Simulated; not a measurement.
# BP (F-43m): B_i (6-fold void), q = +1, part 2 of 2

One charge state (+1) of a self-interstitial in BP (F-43m), run in a cell of 54 host atoms with 1 B put in.

Plane-wave PAW DFT, r2SCAN; relaxation and single points of a defect supercell at fixed charge in a uniform background.

So far: The structure; Relaxation, r2SCAN.

## Step 3: Single point

Level of this step: plane-wave PAW DFT, r2SCAN; single point of a charged defect supercell on the structure relaxed with r2SCAN; PAW set soft_1.

This run also reports how far each state near the gap is spread, and the spin density at the nuclei.

The input, qp1_M2.point/input.yaml:

```yaml
crystal:
  checkpoint: "../qp1_M2.relax.run"
  host: checkpoint
total_charge: 1
basis:
  ecutwfc: 500
  xc_grid: 2
hamiltonian:
  xc: r2scan
  pseudopotentials: { kind: paw, paw: { folder: soft_1 } }
kpoints:
  mp_grid: { grid: [2, 2, 2], shift: [0.5, 0.5, 0.5] }
magnetization:
  spin_polarized: true
  initial_magnetization: 2
  spin_locking: { lock_magnetization: hard }
scf:
  occupations: { method: fixed }
  max_iter: 80
output:
  forces: true
  eigenvalues: true
  charged_corrections:
    epsilon: 9.31
    static_epsilon: 9.42
    defect_position: [0.791667, 0.125, 0.291667]
  eigenstates: { localisation: true }
  populations: true
  efg: {}
  band_densities: [{ bands: [v1, v1] }, { bands: [c1, c1] }]
  write_density: true
  write_potential: true
  volumetric_format: npy
checkpoint:
  read: "../qp1_M2.relax.run"
  write: "../qp1_M2.point.run"
  compress: false
  write_wavefunctions: false
  write_every: 100000
```

Run with:

```sh
dft run input.yaml --threads 4 --pin off --max-ram 7536MiB --backend cpu --events-out ev --progress --plain --runs-dir out
```

Numbers of over 12 decimals in the logs are rounded to 6 here.

The program printed:

```text
[...]
crystal.checkpoint: the structure is that of <dir>, a `relax` run, at its step 5: its result, under r2scan at a charge of 1 e; 55 atoms read, 0 with a starting moment; crystal.structure_sha256 for this input is
[...]
Crystal: 55 atoms, lattice volume = 630.129 Å³
Basis set: ecut = 500 eV, 16049 PW (Γ), exchange–correlation on 144×144×144 points (8 copies of the dense FFT grid, shifted against one another)
Bands: 165, of which v1, the nominal top of the filled ones, is band 109 counted from 1 (108 counted from 0)
Symmetry: 1 space group operations
[...]
k-points: 4 of 8 (time reversal used)
[...]
Stability of the state it starts from, as read at its close in the collinear treatment: not read, because the mixer in use, unlike msr1, does not test its closes by its own steps (another_mixer); its run was given moments
Starting moments: Σ|m| = 2 μB on 55 of 55 sites; this step starts from the density that it was given
[...]
SCF iter   1: F=—  HF=-24910.605091 eV  |F-HF|=—  |Δ(HF+E_count)|=         —  Δρ=5.52e-7 (↑5.52e-7 ↓5.36e-7)  dr2=6.08e-9  dr2_τ=3.08e-11  dr2_m=2.04e-11  M=2.000 μB ∫|m|=2.103 μB  β_m=1.20  ethr=8.86e-12  ⟨swp⟩=3.5  Hψ=3102  notcnv=0
[...]
SCF iter   2: F=-24910.605091 eV  HF=-24910.605091 eV  |F-HF|=2.02e-9  |Δ(HF+E_count)|=   1.48e-9  Δρ=4.17e-7 (↑4.17e-7 ↓4.13e-7)  dr2=3.51e-9  dr2_τ=1.72e-11  dr2_m=1.51e-12  M=2.000 μB ∫|m|=2.103 μB  ethr=2.79e-12  ⟨swp⟩=7.5  Hψ=5715  notcnv=0
SCF 1 converged in 2 iterations: F = -24910.605091 eV  dr2 = 3.51e-9
[...]
this state was not tested for a lower state beside it, because the mixer in use, unlike msr1, does not test its closes by its own steps (another_mixer; see scf.mixing.algorithm and scf.lower_state_search)
SCF converged after 2 iterations
Magnetization: 2.0000 μB (110.0000 up, 108.0000 down)
Absolute magnetization: 2.1057 μB (∫|ρ↑−ρ↓|, with the PAW one-centre terms)
[...]
Per-site moments (μB) at R_I (Å): [(0.011857, 0.800955), (0.00308763, 0.805770), (0.00937516, 0.763668), [... 52 left out ...]
Free energy (F): -24910.605091 eV
[...]
Internal energy: -24910.605091 eV  (E = F + TS)
E sigma→0 (E₀):  -24910.605091 eV
Fermi energy:    10.350251 (↑ 10.499440, ↓ 9.108713) eV
[...]
--- Forces (eV/Å), atoms counted from 1 ---
  atom   1  B      0.00199378     0.00380528    -0.00082490
  atom   2  P     -0.00173724     0.00002780     0.00120443
  atom   3  B      0.00330399    -0.00066643     0.00000280
  [... 16 atoms left out ...]
  atom  20  P     -0.00492429    -0.00462558    -0.00084320
  [... 13 atoms left out ...]
  atom  34  P     -0.00043805     0.00037845     0.00307645
  [... 3 atoms left out ...]
  atom  38  P     -0.00071091     0.00037992     0.00826661
  atom  39  B      0.00825048     0.00692248     0.00381014
  [... 1 atom left out ...]
  atom  41  B     -0.00076679    -0.00078662    -0.00380855
  atom  42  P      0.00072036     0.00029755    -0.00053558
  [... 2 atoms left out ...]
  atom  45  B     -0.00040275     0.00005326    -0.00106516
  [... 4 atoms left out ...]
  atom  50  P     -0.00219784    -0.00535743     0.00033257
  [... 4 atoms left out ...]
  atom  55  B     -0.00760282    -0.00612451    -0.00743363
  max |Σ_I F_I| component: 2.18e-3 eV/Å
--- PAW observables at the nuclei: V_zz in 10²¹ V/m², potentials from the cell's mean, atoms counted from 1 ---
  [... 4 lines on atoms farther from the defect left out ...]
  atom   3  B  V_zz =    -0.629859   η = 0.3133   by run symmetry: allowed
            electrostatic potential = -325.182237 V   contact ρ = 485.066240 e/Å³   contact ρ_s (e/Å³): all electrons +0.126878, valence +0.118240
  [... 32 lines on atoms farther from the defect left out ...]
  atom  20  P  V_zz =    -5.533918   η = 0.0678   by run symmetry: allowed
[...]
atom  34  P  V_zz =    +1.392888   η = 0.4653   by run symmetry: allowed
[...]
atom  38  P  V_zz =    -5.467720   η = 0.0487   by run symmetry: allowed
[...]
atom  39  B  V_zz =    -0.576199   η = 0.1563   by run symmetry: allowed
[...]
atom  41  B  V_zz =    -0.095206   η = 0.5165   by run symmetry: allowed
[...]
atom  42  P  V_zz =    -0.516854   η = 0.4733   by run symmetry: allowed
[...]
atom  45  B  V_zz =    -0.630676   η = 0.3167   by run symmetry: allowed
[...]
atom  50  P  V_zz =    -5.527740   η = 0.0684   by run symmetry: allowed
[...]
atom  55  B  V_zz =    -1.296675   η = 0.0496   by run symmetry: allowed
[...]
--- Charged-cell corrections in eV (Makov–Payne, q = +1.000 e, ε = 9.310 of the electrons, 9.420 with the ions) ---
[...]
E_corr1          = +0.260537  (monopole, q²α_M/2εL)
  F Makov-Payne    = n/a  (the rows are of the electrons' constant alone; dft place-levels tells what screens the charge)
[...]
--- Band table (eV; the first three rows and the last of 8) ---
[...]
[... further k-points left out ...]
--- Löwdin populations: 55 sites ---
  site symbol       q [e]    m [muB]
     0      B      3.6388     0.0215
     1      P      4.2734     0.0051
     2      B      3.5099     0.0173
  [... 16 atoms left out ...]
    19      P      4.1493     0.0528
  [... 13 atoms left out ...]
    33      P      4.2752     0.0353
  [... 3 atoms left out ...]
    37      P      4.1521     0.0543
    38      B      3.5165     0.0207
  [... 1 atom left out ...]
    40      B      3.6337     0.0198
    41      P      4.2812     0.0103
  [... 2 atoms left out ...]
    44      B      3.5097     0.0174
  [... 4 atoms left out ...]
    49      P      4.1494     0.0529
  [... 4 atoms left out ...]
    54      B      3.2540     0.9314
  spilling = 0.008829 (of n_electrons = 218.000000)
--- Band densities, each state counted as filled ---
  window                                       electrons  max residual (eV)  cut levels
  bands: [v1, v1]                    1.000000 + 1.000000             1.6e-5           0
  bands: [c1, c1]                    1.000000 + 1.000000             1.4e-5           0
```

It took 60 s on 4 threads of Intel Xeon Platinum 8259CL at 2.50GHz (Skylake/Cascade Lake), shared host; peak memory 3 GiB; 3.6 min of CPU time.

From eigenstates.tsv, first k-point; energies on the run's zero. The participation number counts the atoms that a state is spread over, of 55; bands count from 0.

```csv
spin,band,energy (eV),occupation,participation,largest share on,share
down,102,7.812,1.00,46.2,B13,0.03
down,103,8.129,1.00,53.6,B41,0.02
down,104,8.130,1.00,51.8,B35,0.03
down,105,8.329,1.00,52.9,B31,0.02
down,106,9.065,1.00,53.2,B35,0.03
down,107,9.109,1.00,53.0,B35,0.02
down,108,10.201,0.00,12.0,B55,0.26
down,109,10.592,0.00,20.9,B55,0.14
down,110,10.973,0.00,38.4,P20,0.06
down,111,10.979,0.00,43.6,P38,0.07
down,112,11.360,0.00,51.6,B33,0.03
up,104,8.100,1.00,51.4,B35,0.03
up,105,8.294,1.00,52.8,B31,0.03
up,106,8.649,1.00,10.2,B55,0.29
up,107,9.081,1.00,52.7,B35,0.02
up,108,9.109,1.00,49.7,B55,0.05
up,109,9.876,1.00,16.5,B55,0.17
up,110,10.841,0.00,32.5,P20,0.07
up,111,10.901,0.00,40.6,P38,0.08
up,112,11.293,0.00,51.7,B33,0.03
up,113,11.411,0.00,48.7,P20,0.03
up,114,11.528,0.00,49.8,B11,0.03
```

Under r2SCAN at the first k-point of a 2×2×2 shifted mesh, the highest filled state is spin up, spread over 16 of 55 atoms, and the lowest empty one, 0.33 eV above it, is spin down, spread over 12 of 55 atoms.

Löwdin populations of the atoms near the centre, and their excess over far atoms of the same element, which can also hold differences between inequivalent host sites (the log counts sites from 0):

```csv
atom,distance from the centre (Å),electrons,excess
B55,0.12,3.254,-0.371
B39,1.87,3.517,-0.109
B3,1.87,3.510,-0.115
B45,1.88,3.510,-0.115
P50,1.97,4.149,-0.130
P20,1.98,4.149,-0.130
P38,1.98,4.152,-0.127
P42,2.93,4.281,0.002
```

The largest moments in the atoms' spheres: B55 0.41, B15 0.04, B9 0.04, B27 0.04, P38 0.03, P50 0.03 μB.

Contact couplings A = (2/3) μ0 ge μB gN μN ρs / (2S h), for each element's most abundant magnetic isotope:

```csv
atom,isotope,distance from the centre (Å),contact spin density (e/Å³),A (MHz)
B55,11B,0.12,4.23,449.8
P38,31P,1.98,1.47,197.9
P50,31P,1.97,1.38,185.1
P20,31P,1.98,1.38,184.8
P32,31P,3.73,0.792,106.3
P14,31P,3.73,0.772,103.7
P26,31P,3.73,0.770,103.3
P22,31P,2.98,0.487,65.4
P52,31P,2.97,0.487,65.3
P34,31P,2.97,0.484,64.9
```

Spin density in the ab plane at fractional z = 0.292, through the centre, with atoms of P and B within 0.45 Å of it.

Ten even steps from '_' (-0.01 e/Å³) to '@' (0.17 e/Å³), each cell a mean:
```
..______......______________......____......________..
..______......________________......____..::::....::::
....____......__________________....______..::::....::
__________..______________________..__________________
______________________________________________________
....______________________________________________..::
--....____________________________________________..::
....________________________________________________..
______________________________________________________
______________________________________________________
____________________________........__________________
____________________________..........________________
________________________________....__________________
______________________________________________________
__________________......________________..________....
::________________..--::____..................____..::
::..______________..::::..__..::::..______..::::____::
......______________......____....__________..::..____
____________________________..::..____..::..____......
..__________________________..::::____--++++--____::::
..____________________________..::____::**@@##::____::
....__________________________......__..==####==..__..
....______________________________..______::----..____
..__________________________________..________________
```
Columns run along a (9.6 Å), rows up along b (9.6 Å). Atoms in or near the plane, at fractional coordinates: P at (0.25, 0.25), B at (0.00, 0.00), P at (0.25, 0.58), B at (0.00, 0.34), P at (0.25, 0.92), B at (0.00, 0.66), P at (0.58, 0.26), B at (0.33, 0.00), P at (0.58, 0.59), B at (0.33, 0.34), P at (0.58, 0.92), B at (0.33, 0.67), P at (0.92, 0.26), B at (0.67, 0.00) and more.

Valence density in the ab plane at fractional z = 0.292, through the centre, with atoms of P and B within 0.45 Å of it. It is the smooth field of the valence electrons, not physical close to the nuclei.

Ten even steps from '_' (0.08 e/Å³) to '@' (0.86 e/Å³), each cell a mean:
```
####%%@@%%##%%@@@@%%##%%@@@@####@@@@%%####%%%%%%%%%%%%
**++++##@@**==%%@@##++++##@@##==%%%%**++++##@@##++%%%%
++--::--++**==++##++--::--****==++##++::::--**##==++##
++::____::++%%@@%%++::____::++##@@%%==::____::++##%%%%
**::______::++@@@@**::______::++@@@@++::______::**@@@@
##--..____..--**@@##--..____..--##@@##--..____..--**@@
##**--::..::--++####**--::..::--++####**--::..::--++%%
######**++==++##%%######**++==++##%%######**++==++##%%
%%##%%@@@@##%%@@@@%%##%%@@@@####@@@@%%##%%@@@@####@@@@
##++**%%@@##==%%@@##++++##@@##==%%@@##++++##@@##==%%@@
++--::--**##==++##++--::--**##==++##++--::--****==++##
++::____::++%%%%%%++::____::++##%%##==::____::++##%%%%
**::______::**@@@@++::______::++%%%%++::______::++@@@@
##==..____..--##@@##--..____..--**%%##--..____..--**@@
##**==::..::--**%%##**--::..::--++####**--::..::--++%%
######**++++**##%%######**++++++**##**##**++++++**##%%
%%##%%@@@@##%%@@@@%%##%%@@@@####%%%%######%%%%####@@@@
##++++##@@##==%%@@##++++%%@@**++%%%%##**####@@##++##@@
++--::--**##==++##++--::--**##++**%%############++++##
++::____::++%%@@%%++::____::++##%%%%############%%%%%%
++::______::**@@@@**::______::++%%%%######++######%%%%
**--..____..--##@@##--..____..--**%%##**##**########%%
##**--::....--++####**--::....--++######**######****##
**####++====++##%%**####**++==++**%%##################
```
Columns run along a (9.6 Å), rows up along b (9.6 Å). Atoms in or near the plane, at fractional coordinates: P at (0.25, 0.25), B at (0.00, 0.00), P at (0.25, 0.58), B at (0.00, 0.34), P at (0.25, 0.92), B at (0.00, 0.66), P at (0.58, 0.26), B at (0.33, 0.00), P at (0.58, 0.59), B at (0.33, 0.34), P at (0.58, 0.92), B at (0.33, 0.67), P at (0.92, 0.26), B at (0.67, 0.00) and more.

Electrostatic potential energy in the ab plane at fractional z = 0.292, through the centre, with atoms of P and B within 0.45 Å of it. With pseudopotentials it is smooth inside the atoms' cores, unlike the true potential.

Values in eV, 13 rows by 16 columns, each cell a mean:
```
 -8  -1  -8 -30 -15  -6  -6  -1 -27 -22  -4  -8   1 -14 -24  -6
  3  10   3 -26 -33  -5   9   7 -17 -35 -15   8   9  -5 -34 -27
  4  11  11   6  -3   2  10  11   8  -1  -2   8  11  10   1  -7
-13   6   9   8  -2 -18   0   9   9   4 -16  -8   8   9   8  -8
-20  -6  -5 -18  -6 -15 -13   0 -17 -10  -9 -19   0 -12 -15  -5
  4   7  -3 -34 -33  -2   7   4 -25 -37 -12   6   7 -14 -38 -24
  5  11  10  -2 -15  -1  10  11   4 -12  -7   8  11   8  -8 -13
 -5   9  11   9  -1  -7   7  10  10   5  -7   2  10  10   8  -5
-25  -5   1  -5  -3 -23 -11   1  -6   0 -16 -22   2  -3  -5  -6
  1   4  -7 -36 -26  -1   3  -2 -32 -31  -4  -2   2 -15 -37 -19
  3  10   7 -14 -26  -4  10   9  -6 -23  -9  -5 -20  -7 -17 -21
  4  10  11   9   1   0   9  11  10   4  -1  -1 -25 -26   1  -1
-24   1   6   5  -3 -26  -8   7   5   4 -19 -18   1  -4   2 -12
```
Columns run along a (9.6 Å; values clipped at the 3rd and 97th percentile), rows up along b (9.6 Å). Atoms in or near the plane, at fractional coordinates: P at (0.25, 0.25), B at (0.00, 0.00), P at (0.25, 0.58), B at (0.00, 0.34), P at (0.25, 0.92), B at (0.00, 0.66), P at (0.58, 0.26), B at (0.33, 0.00), P at (0.58, 0.59), B at (0.33, 0.34), P at (0.58, 0.92), B at (0.33, 0.67), P at (0.92, 0.26), B at (0.67, 0.00) and more.

From the caveats of place-levels on the r2SCAN run of this state at a 2×2×2 shifted mesh, each cut to its opening words:

- charge +1 (2 μB): it parts from the run at its places by a charge that spreads by about 1.5 Å along one vector (1.4 Å or more is wide), by the spins about the atoms, where the [...]
- charge +1 (2 μB): its alignment with the host at atomic sites is doubtful: the mean over the far sites moves by -0.0770 eV from their farther parts to their nearer, more than [...]
- charge +1 (2 μB): its moments are held at its close (magnetization.spin_locking), by a field of 0.019 eV a Bohr magneton, and its energy and levels are of the state that this [...]
- charge +1 (2 μB): flagged: stability check not made

## Step 4: What came out

| Quantity | Value |
| --- | --- |
| charge | +1 |
| total moment | 2.00 μB, locked in the input |
| energy over the lowest state of this charge, uncorrected | 0.41 eV |
| energy gained in the first finished relaxation of this state as set up | 2.24 eV, from the start as set up |
| largest displacement from the places given at the start | 0.12 Å |
| neighbours of B55 | B 1.85, B 1.85, B 1.86, P 2.00, P 2.01, P 2.01 Å |
| correction by place-levels, image charge and alignment (r2SCAN) | 0.40 eV |
| highest filled state at the first k-point | spin up, spread over 16 of 55 atoms |
| lowest empty state at the first k-point | 0.33 eV above it, spin down, spread over 12 of 55 atoms |
| largest contact hyperfine coupling | 450 MHz (11B, B55) |

In words: At charge +1 the cell relaxes by 2.24 eV from its start (a figure that depends in part on that start) in its first finished relaxation; after the last one (r2SCAN) atoms stand up to 0.12 Å from the places given at the start; at the first k-point the highest filled state is spread over 16 of 55 atoms and the lowest empty one lies 0.33 eV above it. place-levels (r2SCAN) holds charge +1 at 0 μB (lowest) and 2 μB (0.42 eV over the lowest), and puts (+2/+1) at -0.28 eV (no change of the lowest state) and (+1/0) at 1.01 eV above the valence top, with a gap of 1.41 eV. Another run of this charge, with another spin or start, lies 0.41 eV lower under r2SCAN at a 2×2×2 shifted mesh, so this is not the ground state. The energy fell by 2.237 eV from the randomly displaced start; against the sites as typed, B55 ends farthest off, by 0.12 Å, once the mean shift is taken out. What this leaves open: r2SCAN makes the gap too small and tends to spread out bound carriers.

[Logs are printed without paths, hosts, clocks, repeated set-up lines and the standing remarks that a program may print on its own settings, such as how far it seeks lower states.]

[Hosts, paths, dates, database ids (printed as entryN), source tags and the programs' standing remarks are cut or masked in the printed files.]

[A defect's name tells the site on which it was built; relaxed atoms can leave that site.]

[For some hosts the program warned that the k-mesh of the response run may be too coarse for force constants and the static dielectric constant; such warnings are not shown here.]
